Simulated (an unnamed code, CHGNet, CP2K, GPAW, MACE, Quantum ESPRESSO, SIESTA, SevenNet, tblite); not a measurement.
**Other levels on Pnnm (COD entry) AlH3, size series (24 atoms)**

The cell holds 24 atoms: 6 Al and 18 H. Its edges and angles: a = 5.381 Å, b = 7.356 Å, c = 5.775 Å, α = 90.0°, β = 90.0°, γ = 90.0°. It derives from AlH3 (Pnnm (measured, COD)), repeated 1×1×1. Pnnm (COD entry) AlH3 (cell 5.381, 7.356, 5.775, 90, 90, 90), 1 x 1 x 1 conventional cells; ideal positions. Then every atom was moved at random, 0.05 Å r.m.s. a Cartesian component (hydrogen 0.6 of that).

Geometry: as built.

The reference, a calculation:

| Item | Value |
| --- | --- |
| method | Kohn-Sham DFT, PBE, SSSP efficiency 1.3.0 pseudopotentials, plane waves (Quantum ESPRESSO 7.5); sssp-pbe-1.3.0-efficiency, cutoffs 45/360 Ry, Γ point |
| r.m.s. force component | 0.6999 eV/Å |
| longest force | 2.885 eV/Å |
| pressure | 0.183 GPa |
| gap (highest filled to lowest empty level) | 3.67 eV |
| time | 18 s on 1 thread of Arm Neoverse V2, shared host |
| CPU time | 18 s |

Runs, in no order:
A. SIESTA LDA, DZP, shift 0.01 Ry, mesh 300 Ry: Kohn-Sham DFT, LDA, PseudoDojo 0.4.1 norm-conserving pseudopotentials (converted to PSML), numerical atomic orbitals (DZP), diagonalisation
B. CP2K BLYP, DZVP-MOLOPT-SR, 450/50 Ry, diagonalisation: Kohn-Sham DFT, BLYP, GTH-BLYP pseudopotentials, Gaussian and plane waves, DZVP-MOLOPT-SR-GTH, diagonalisation
C. CP2K PBE, DZVP-MOLOPT-SR, 450/50 Ry, TC2 filter 1e-07, SCF 1e-07: Kohn-Sham DFT, PBE, GTH-PBE pseudopotentials, Gaussian and plane waves, DZVP-MOLOPT-SR-GTH, linear-scaling purification of the density matrix
D. QE PBE, sssp-1.3.0-efficiency, 45/360 Ry, paro: Kohn-Sham DFT, PBE, SSSP efficiency 1.3.0 pseudopotentials, plane waves
E. CP2K PBE+D4, DZVP-UZH, 450/50 Ry, diagonalisation: Kohn-Sham DFT, PBE+D4, GTH-PBE pseudopotentials, Gaussian and plane waves, DZVP-MOLOPT (UZH set), diagonalisation

**Question.** Rank the runs by how far their forces lie from the reference's, least first.

D, E, C, A, B.

| run | Δ force, r.m.s. (meV/Å) | share of r.m.s. force (%) | CPU time |
| --- | --- | --- | --- |
| D. QE PBE, sssp-1.3.0-efficiency, 45/360 Ry, paro | 0.085 | 0.0121 | 17 s |
| E. CP2K PBE+D4, DZVP-UZH, 450/50 Ry, diagonalisation | 15.7 | 2.24 | – |
| C. CP2K PBE, DZVP-MOLOPT-SR, 450/50 Ry, TC2 filter 1e-07, SCF 1e-07 | 40.4 | 5.78 | – |
| A. SIESTA LDA, DZP, shift 0.01 Ry, mesh 300 Ry | 69.2 | 9.89 | – |
| B. CP2K BLYP, DZVP-MOLOPT-SR, 450/50 Ry, diagonalisation | 138 | 19.8 | – |

The electronic-structure runs sample only Γ, in a cell whose shortest periodic width is 5 Å.

[Hosts, paths, dates, database ids (printed as entryN), source tags and the programs' standing remarks are cut or masked in the printed files.]
